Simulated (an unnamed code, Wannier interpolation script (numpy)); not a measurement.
# ZrNb: cost and accuracy of the Hall conductivities

Cheaper and tighter settings are run for ZrNb. Which results move, and what do they cost?

Program: the unnamed code. Level of theory: PBE, plane waves, spinors with spin–orbit coupling; Wannier interpolation. Results are calculated unless marked as measured.

### 1. Set-up

Symmetry: Cmmm, No. 65, orthorhombic system. The conventional cell has a = 3.440 Å, b = 4.879 Å, c = 4.869 Å, α = 90.00°, β = 90.00°, γ = 90.00°. Zr has 4 Nb at 2.98 Å and 4 Zr at 2.99 Å nearest. Nearest to Nb lie 4 Zr at 2.98 Å and 4 Nb at 2.99 Å. Farther neighbours are not listed.

The cell is taken from the Materials Project. The cell comes from a database of computed structures and need not be a phase that has been made.

### 2. The state with spin–orbit coupling, the unnamed code

A spin Hall current needs spin–orbit coupling here, so the states are spinors from the start. The run fixes the density and the energy scale for the windows of the Wannier step. A path through the zone is solved too, as a test for the model.

Contents of input.yaml:

```yaml
crystal:
  lattice:
    - [1.720188, -2.439556, 0.0]
    - [1.720188, 2.439556, 0.0]
    - [0.0, 0.0, 4.869488]
  atoms:
    - { symbol: Zr, position: [0.5, 0.5, 0.5] }
    - { symbol: Nb, position: [0.0, 0.0, 0.0] }
kpoints:
  mp_grid: { grid: [6, 6, 4] }
  band_path:
    path:
      - [0.0, 0.0, 0.0]
      - [-0.5, 0.5, 0.0]
      - [-0.3742997492, 0.6257002508, 0.0]
      - [0.3742997492, 0.3742997492, 0.0]
      - [0.0, 0.0, 0.0]
      - [0.0, 0.0, 0.5]
    npoints: 15
scf:
  occupations: { method: fermi_dirac, width: 0.05 }
  n_extra_bands: 29
  max_iter: 120
hamiltonian:
  xc: pbe
magnetization:
  noncollinear: true
  spin_orbit: true
output:
  write_bands: true
  eigenvalues: true
checkpoint:
  write: ck
```

Run with:

```bash
> dft run input.yaml --threads 4 --pin off --max-ram 9216MiB --backend cpu --events-out ev --progress --plain --runs-dir out
```

Numbers of over 12 decimals in the logs are rounded to 6 here.

The program printed:

```text
scf.n_extra_bands = 29 over 25 filled bands (N_el = 25.0): the run solves 54 bands
Engine: dft, x86_64-unknown-linux-gnu
Pseudopotentials: kind: paw_fr
Pseudopotential: Zr, paw_fr, valence charge 12, recommended cutoff 420 eV (normal), Zr.paw#standard-fr
Pseudopotential: Nb, paw_fr, valence charge 13, recommended cutoff 420 eV (normal), Nb.paw#standard-fr
Functional definition: PBE
[...]
k-point 0: bands = [... 21 lower, 14.4798, 16.3357, 16.3357, 16.3863, 16.3863, 16.5134, 16.5134, 17.6225, ... 25 higher]
  k-point 1: bands = [... 21 lower, 14.6828, 16.1586, 16.1586, 16.1928, 16.1928, 16.6076, 16.6076, 16.8884, ... 25 higher]
  k-point 2: bands = [... 21 lower, 15.0318, 15.5413, 15.5413, 15.7024, 15.7024, 16.1542, 16.1542, 17.9242, ... 25 higher]
  k-point 38: bands = [... 21 lower, 14.1451, 14.3525, 14.3525, 16.3727, 16.3727, 17.0452, 17.0452, 17.2125, ... 25 higher]
[key lines of the parts left out:]
SCF converged after 9 iterations
Magnetization: |M| = 0.0000 μB,  M = (+0.0000, +0.0000, +0.0000) μB
Free energy (F): -8737.709739 eV
Fermi energy:    15.666285 eV
```

Wall time 9.8 s (4 threads of Intel Xeon Platinum 8488C (Sapphire Rapids), shared host); peak memory 0.63 GiB; 22 s of CPU time.

This step gave:

```
Fermi energy : 15.67 eV
```

The run, held to time reversal, converged; its Fermi energy lies at 15.67 eV on this program's zero.

### 3. The Wannier set

The dense sums are done on a tight-binding model made from this coarse mesh. The frozen window covers the Fermi energy, where the model has to be best; the outer window reaches high to give the trial orbitals states to project on.

Trial orbitals: Zr 5s, Zr 5p, Zr 4d, Nb 5s, Nb 5p and Nb 4d (36 spinor functions). The windows are counted from the Fermi energy of the run before: outer to 33.3 eV above it, frozen to 2.0 eV.

input.yaml, the sections that differ from step 2:

```yaml
kpoints:
  mp_grid: { grid: [6, 6, 4] }
checkpoint:
  read: ck
output:
  wannier:
    kmesh: [4, 4, 3]
    projections:
      - { species: Zr, l: s, shell: 5 }
      - { species: Zr, l: p, shell: 5 }
      - { species: Zr, l: d, shell: 4 }
      - { species: Nb, l: s, shell: 5 }
      - { species: Nb, l: p, shell: 5 }
      - { species: Nb, l: d, shell: 4 }
    seedname: w
    disentanglement: { window: [9.89, 48.95], frozen_window: [9.89, 17.67] }
# crystal, scf, hamiltonian, magnetization: as in step 2
```

The program printed:

```text
Zr: the file doesn't list 5p, so it is added from the neutral free atom; the dataset's partial waves leave at most 3.6e-4 of an orbital's norm unspanned inside its sphere
Nb: the file doesn't list 5p, so it is added from the neutral free atom; the dataset's partial waves leave at most 1.7e-3 of an orbital's norm unspanned inside its sphere
[...]
Crystal: 2 atoms, lattice volume = 40.870 Å³
[...]
k-point 0: bands = [... 21 lower, 14.4797, 16.3356, 16.3356, 16.3863, 16.3863, 16.5134, 16.5134, 17.6225, ... 25 higher]
  k-point 1: bands = [... 21 lower, 14.6828, 16.1586, 16.1586, 16.1928, 16.1928, 16.6076, 16.6076, 16.8883, ... 25 higher]
  k-point 2: bands = [... 21 lower, 15.0318, 15.5413, 15.5413, 15.7024, 15.7024, 16.1542, 16.1542, 17.9242, ... 25 higher]
  k-point 38: bands = [... 21 lower, 14.1451, 14.3525, 14.3525, 16.3727, 16.3727, 17.0451, 17.0451, 17.2125, ... 25 higher]
[key lines of the parts left out:]
SCF converged after 3 iterations
Magnetization: |M| = 0.0000 μB,  M = (+0.0000, +0.0000, +0.0000) μB
Free energy (F): -8737.709739 eV
Fermi energy:    15.666269 eV
```

The job ended after 14 s (4 threads; peak memory 0.84 GiB; 45 s of CPU time).

The run wrote the overlaps, projections and energies for the next step.

### 4. Berry-phase sums

The spin Berry curvature peaks sharply where spin–orbit coupling splits states near the Fermi energy, so the sum is repeated on finer meshes, and a temperature smooths the occupation step.

A script picks the subspace from the projections, lowers the spread by a short descent, and takes spin and orbital operators from the orthonormalised projections. Pairs of states closer than 0.02 eV are damped in the spin and orbital sums (the key broadening serves the optics alone). Meshes are rounded to multiples of the Wannier mesh, and the results are averaged over the point group, which imposes its zeros and equalities. The tops of the windows are set anew from the energies on the Wannier mesh. The key l_leaves_out drops the listed p shells from the orbital operator. 

Contents of berry.in:

```
seed = w
model = projections
fermi_energy = 15.66628
temperature = 300
threads = 4
electrons = 9
meshes = 20 20 15  40 40 30  60 60 45
reduce_mesh = true
outer_window = 9.89 48.18
frozen_window = 9.89 17.67
subspace_iterations = 15
spread_steps = 150
start = atomic
l_leaves_out = 2 5  # p shells of the metals
broadening = 0.05
bands_file = bands.tsv
path = 0 0 0  -0.5 0.5 0  -0.37429975 0.62570025 0  0.37429975 0.37429975 0  0 0 0  0 0 0.5
check_window = 1.5
```

Run with:

```bash
> python berry.py berry.in
```

The program printed:

```text
Wannier interpolation of Berry-phase quantities

 bands 86, functions 36, k-points 48 (4 4 3), neighbours 8
 states in the outer window: 62 to 68; frozen: 10 to 16
 subspace: Omega_I = 38.2473 A^2 after 15 iterations; least singular value of the projections 4.25e-02; spread descent 45 steps; share on the trial orbitals 0.9861
 total spread 62.1131 A^2
   n      centre (A)                     spread (A^2)
   1    1.7199    0.0000    2.4348     2.0271
   2    1.7203    0.0000    2.4348     2.0271
   3    1.7202    0.0000    2.4347     2.6376
   4    1.7202    0.0000    2.4347     2.6376
   5    1.7205    0.0000    2.4347     2.4979
   6    1.7201    0.0000    2.4347     2.4979
[...]
sums are averaged over 16 operations of the point group (8 with time reversal)
 Fermi level of the model for 9 electrons at 300 K: 15.6550 eV (-11 meV from the typed one)

 bands on the path within 1.5 eV of the Fermi level: miss against the run's own, r.m.s. 48.8 meV, largest 188 meV (1032 levels)
 model ready after 10 s

 anomalous Hall conductivity at the Fermi level (S/cm)
   mesh            T = 0: yz          zx          xy    |  T: yz          zx          xy       seconds   points summed
   20   20   15          0.0         0.0         0.0  |         0.0         0.0         0.0       4.5      6000
   40   40   30          0.0         0.0         0.0  |         0.0         0.0         0.0       6.6      8928
   60   60   45          0.0         0.0         0.0  |         0.0         0.0         0.0      17.4     24576
 mesh 20 20 15: spin Hall z:xy x:yz y:zx     -82.4    -153.9      72.4; orbital    3644.8    3359.5    3288.2; Nernst   0.000   0.000   0.000
 mesh 40 40 30: spin Hall z:xy x:yz y:zx     -43.6    -172.7     -24.9; orbital    3650.9    3509.2    3328.0; Nernst   0.000   0.000   0.000
 mesh 60 60 45: spin Hall z:xy x:yz y:zx     -39.1    -177.5     -31.5; orbital    3578.6    3359.3    3385.1; Nernst   0.000   0.000   0.000
 largest part removed by the averaging on the shifted mesh 20 20 15 (noise of model and mesh): ahc 0, shc 53, ohc 255

 at the Fermi level, T = 300 K: states below 8.998, density of states 3.693 /eV a cell
[...]
plasma energies xx yy zz (eV):    7.516    7.519    7.521
[...]
spin Hall conductivity ((hbar/e) S/cm); rows current, columns field
   x         0.0        0.0        0.0
             0.0        0.0     -177.5
             0.0      199.0        0.0
   y         0.0        0.0       37.1
             0.0        0.0        0.0
           -31.5        0.0        0.0
   z         0.0      -39.1        0.0
            40.6        0.0        0.0
             0.0        0.0        0.0
 orbital (atom-centred) Hall conductivity ((hbar/e) S/cm); rows current, columns field
   x         0.0        0.0        0.0
             0.0        0.0     3359.3
             0.0    -3639.1        0.0
   y         0.0        0.0    -3263.8
             0.0        0.0        0.0
          3385.1        0.0        0.0
   z         0.0     3578.6        0.0
         -4437.7        0.0        0.0
             0.0        0.0        0.0
[...]
done after 38 s
```

Wall time 39 s (4 threads); peak memory 0.28 GiB.

The model follows the run's bands within 1.5 eV of the Fermi energy to 49 meV r.m.s. and 188 meV at worst, inside the 50 and 400 meV that were set as limits.

On the meshes from coarse to fine the spin Hall component z:xy at 300 K reads -82, -44 and -39 (hbar/e) S/cm. The last step changes it by about 12 %, so the sum is not converged.

T = 300 K, mesh [60, 60, 45]. Table of spin Hall conductivity by shift of the Fermi energy, zero at the neutral filling; values in (hbar/e) S/cm:

| shift of the Fermi energy (eV) | z:xy | x:yz | y:zx |
| --- | --- | --- | --- |
| -1.50 | 298 | 268 | 317 |
| -1.35 | 220 | 246 | 294 |
| -1.20 | 412 | 337 | 391 |
| -1.05 | 197 | 105 | 377 |
| -0.95 | -45.4 | -44.7 | 115 |
| -0.80 | -156 | -210 | -175 |
| -0.65 | -185 | -322 | -380 |
| -0.50 | -229 | -351 | -370 |
| -0.35 | -133 | -192 | -327 |
| -0.20 | -364 | -410 | -389 |
| -0.05 | -78.9 | -199 | -86.3 |
| 0.00 | -39.1 | -178 | -31.5 |
| 0.05 | -2.3 | -169 | 28.8 |
| 0.20 | -139 | -57.4 | 128 |
| 0.35 | -391 | -21.8 | -31.1 |
| 0.50 | -319 | -2.6 | -74.4 |
| 0.65 | -223 | -98.3 | -253 |
| 0.80 | -422 | -326 | -388 |
| 0.95 | -294 | -325 | -478 |
| 1.05 | -274 | -278 | -331 |
| 1.20 | -226 | -146 | -271 |
| 1.35 | -348 | -257 | -178 |
| 1.50 | -295 | -260 | -143 |

### 5. Self-consistent run, the unnamed code

The chain is run anew with the self-consistent mesh, the Wannier mesh and the top of the frozen window raised together, so their effects aren't told apart.

input.yaml, the sections that differ from step 3:

```yaml
kpoints:
  mp_grid: { grid: [7, 7, 5] }
  band_path:
    path:
      - [0.0, 0.0, 0.0]
      - [-0.5, 0.5, 0.0]
      - [-0.3742997492, 0.6257002508, 0.0]
      - [0.3742997492, 0.3742997492, 0.0]
      - [0.0, 0.0, 0.0]
      - [0.0, 0.0, 0.5]
    npoints: 15
output:
  write_bands: true
  eigenvalues: true
checkpoint:
  write: ck
# crystal, scf, hamiltonian, magnetization: as in step 3
```

Run with:

```bash
> dft run input.yaml --threads 4 --pin off --max-ram 9216MiB --backend cpu --events-out ev --progress --plain --runs-dir out
```

The program printed:

```text
[...]
Crystal: 2 atoms, lattice volume = 40.870 Å³
Basis set: ecut = 420 eV, 773 PW (Γ)
Bands: 54, of which v1, the nominal top of the filled ones, is band 25 counted from 1 (24 counted from 0)
Symmetry: 8 space group operations + 8 with time reversal
[...]
k-points: 48 of 245
Projection manifold: j_resolved (fully-relativistic pseudo-atomic orbitals)
[...]
k-point 0: bands = [... 21 lower, 14.4922, 16.3246, 16.3246, 16.3763, 16.3763, 16.4993, 16.4993, 17.6133, ... 25 higher]
  k-point 1: bands = [... 21 lower, 14.6276, 16.2425, 16.2425, 16.2849, 16.2849, 16.6939, 16.6939, 16.8449, ... 25 higher]
  k-point 2: bands = [... 21 lower, 14.9673, 15.6453, 15.6453, 15.7860, 15.7860, 16.2317, 16.2317, 17.6034, ... 25 higher]
  k-point 47: bands = [... 21 lower, 13.6723, 14.8200, 14.8200, 15.9640, 15.9640, 17.2361, 17.2361, 17.7963, ... 25 higher]
[key lines of the parts left out:]
SCF converged after 9 iterations
Magnetization: |M| = 0.0000 μB,  M = (+0.0000, +0.0000, +0.0000) μB
Free energy (F): -8737.725599 eV
Fermi energy:    15.600429 eV
```

Elapsed: 5.9 s, on 4 threads; peak memory 0.64 GiB; 22 s of CPU time.

Numbers from this step:

* Fermi energy: 15.60 eV

The run, held to time reversal, converged; its Fermi energy lies at 15.60 eV on this program's zero.

Against the run before, the free energy moves by -7.9 meV an atom.

### 6. Wannier functions

The Wannier step is made anew for this run.

Trial orbitals: Zr 5s, Zr 5p, Zr 4d, Nb 5s, Nb 5p and Nb 4d (36 spinor functions). The windows are counted from the Fermi energy of the run before: outer to 33.3 eV above it, frozen to 3.0 eV.

input.yaml, the sections that differ from step 5:

```yaml
kpoints:
  mp_grid: { grid: [7, 7, 5] }
checkpoint:
  read: ck
output:
  wannier:
    kmesh: [5, 5, 3]
    projections:
      - { species: Zr, l: s, shell: 5 }
      - { species: Zr, l: p, shell: 5 }
      - { species: Zr, l: d, shell: 4 }
      - { species: Nb, l: s, shell: 5 }
      - { species: Nb, l: p, shell: 5 }
      - { species: Nb, l: d, shell: 4 }
    seedname: w
    disentanglement:
      window: [9.89, 48.89]
      frozen_window: [9.89, 18.6]
      conv_tol: 1.0e-07
      mix: 1.0
    minimise: true
    conv_tol: 1.0e-05
    max_iter: 1500
    write_tb: true
# crystal, scf, hamiltonian, magnetization: as in step 5
```

The program printed:

```text
[...]
Crystal: 2 atoms, lattice volume = 40.870 Å³
Basis set: ecut = 420 eV, 773 PW (Γ)
Bands: 54, of which v1, the nominal top of the filled ones, is band 25 counted from 1 (24 counted from 0)
Symmetry: 8 space group operations + 8 with time reversal
[...]
k-points: 48 of 245
Projection manifold: j_resolved (fully-relativistic pseudo-atomic orbitals)
[...]
WARN: <dir> 654 periodic images of 630 elements of H(R) lie 4.88e-4 to 1.95e-3 Å beyond their element's nearest image, near the 9.77e-4 Å window within which an element is shared among its images; whether they share it moves the interpolated H(k) by 1.4e-2 eV (Frobenius norm, root mean square over the Brillouin zone); at the model's own mesh points H(k) does not change
[key lines of the parts left out:]
SCF converged after 3 iterations
Magnetization: |M| = 0.0000 μB,  M = (+0.0000, +0.0000, +0.0000) μB
Free energy (F): -8737.725599 eV
Fermi energy:    15.600426 eV
```

Elapsed: 27 s, on 4 threads; peak memory 0.96 GiB.

Numbers from this step:

* gauge-invariant spread: 39.59 Å²
* total spread: 47.40 Å²
* line searches of the spread: 47
* subspace iterations: 545
* mean miss of frozen states between mesh points: 0.009159 eV

### 7. Interpolation on dense meshes

The script again builds its own model from the overlaps and sums it.

Contents of berry.in:

```
seed = w
model = projections
fermi_energy = 15.60043
temperature = 300
threads = 4
electrons = 9
meshes = 20 20 12  40 40 24  65 65 39
reduce_mesh = true
outer_window = 9.89 47.89
frozen_window = 9.89 18.60
subspace_iterations = 15
spread_steps = 150
start = atomic
l_leaves_out = 2 5  # p shells of the metals
broadening = 0.2
bands_file = bands.tsv
path = 0 0 0  -0.5 0.5 0  -0.37429975 0.62570025 0  0.37429975 0.37429975 0  0 0 0  0 0 0.5
check_window = 1.5
```

Run with:

```bash
> python berry.py berry.in
```

The program printed:

```text
Wannier interpolation of Berry-phase quantities

 bands 86, functions 36, k-points 75 (5 5 3), neighbours 8
 states in the outer window: 60 to 68; frozen: 10 to 18
 subspace: Omega_I = 40.3955 A^2 after 15 iterations; least singular value of the projections 4.25e-02; spread descent 150 steps; share on the trial orbitals 0.9882
 total spread 49.0117 A^2
   n      centre (A)                     spread (A^2)
   1    0.7691    0.0002    2.4345     1.5127
   2    2.6737   -0.0014    2.4358     1.5122
   3    1.7201    0.6692    3.0967     1.5274
   4    1.7200   -0.6697    1.7745     1.5268
   5    2.6714    0.0000    2.4346     1.5138
   6    0.7684   -0.0003    2.4353     1.5137
[...]
sums are averaged over 16 operations of the point group (8 with time reversal)
 Fermi level of the model for 9 electrons at 300 K: 15.6348 eV (+34 meV from the typed one)

 bands on the path within 1.5 eV of the Fermi level: miss against the run's own, r.m.s. 27.5 meV, largest 163 meV (1037 levels)
 model ready after 25 s

 anomalous Hall conductivity at the Fermi level (S/cm)
   mesh            T = 0: yz          zx          xy    |  T: yz          zx          xy       seconds   points summed
   20   20   12          0.0         0.0         0.0  |         0.0         0.0         0.0       3.9      4800
   40   40   24          0.0         0.0         0.0  |         0.0         0.0         0.0       7.1      7875
   65   65   39          0.0         0.0         0.0  |         0.0         0.0         0.0      22.2     25725
 mesh 20 20 12: spin Hall z:xy x:yz y:zx     -25.1    -155.4      -1.8; orbital    3282.6    3531.3    2573.6; Nernst   0.000   0.000   0.000
 mesh 40 40 24: spin Hall z:xy x:yz y:zx     -20.9    -150.3     -42.5; orbital    3310.0    3591.8    2831.0; Nernst   0.000   0.000   0.000
 mesh 65 65 39: spin Hall z:xy x:yz y:zx     -30.0    -132.8      11.2; orbital    3310.4    3542.7    3001.2; Nernst   0.000   0.000   0.000
 largest part removed by the averaging on the shifted mesh 20 20 12 (noise of model and mesh): ahc 15, shc 46, ohc 345

 at the Fermi level, T = 300 K: states below 8.998, density of states 3.993 /eV a cell
[...]
plasma energies xx yy zz (eV):    7.479    7.232    7.456
[...]
spin Hall conductivity ((hbar/e) S/cm); rows current, columns field
   x         0.0        0.0        0.0
             0.0        0.0     -132.8
             0.0      141.5        0.0
   y         0.0        0.0        2.1
             0.0        0.0        0.0
            11.2        0.0        0.0
   z         0.0      -30.0        0.0
            29.3        0.0        0.0
             0.0        0.0        0.0
 orbital (atom-centred) Hall conductivity ((hbar/e) S/cm); rows current, columns field
   x         0.0        0.0        0.0
             0.0        0.0     3542.7
             0.0    -3753.4        0.0
   y         0.0        0.0    -3513.6
             0.0        0.0        0.0
          3001.2        0.0        0.0
   z         0.0     3310.4        0.0
         -4935.2        0.0        0.0
             0.0        0.0        0.0
[...]
done after 58 s
```

The job ended after 58 s (4 threads; peak memory 0.43 GiB).

Counting electrons on the dense mesh moves the Fermi energy by +34 meV from the typed one; the mesh and smearing of the self-consistent run and the miss of the model all enter. All sums of the script use the moved value.

The model follows the run's bands within 1.5 eV of the Fermi energy to 28 meV r.m.s. and 163 meV at worst, inside the 50 and 400 meV that were set as limits.

On the meshes from coarse to fine the spin Hall component z:xy at 300 K reads -25, -21 and -30 (hbar/e) S/cm. The last step changes it by about 30 %, so the sum is not converged.

[end of part 1 of 2]

[Logs and program files are shortened in this print: banners, set-up blocks, solver, clock and traceback lines can be left out without a mark of their own.]

[Logs are printed without paths, hosts, clocks, repeated set-up lines and the standing remarks that a program may print on its own settings, such as how far it seeks lower states.]

[Hosts, paths, dates, database ids (printed as entryN), source tags and the programs' standing remarks are cut or masked in the printed files.]

[Where a cell is said to come from a database of computed structures, the database is the Materials Project.]

[Lattice constants of own cells that a recipe calls measured were typed without a cited source.]
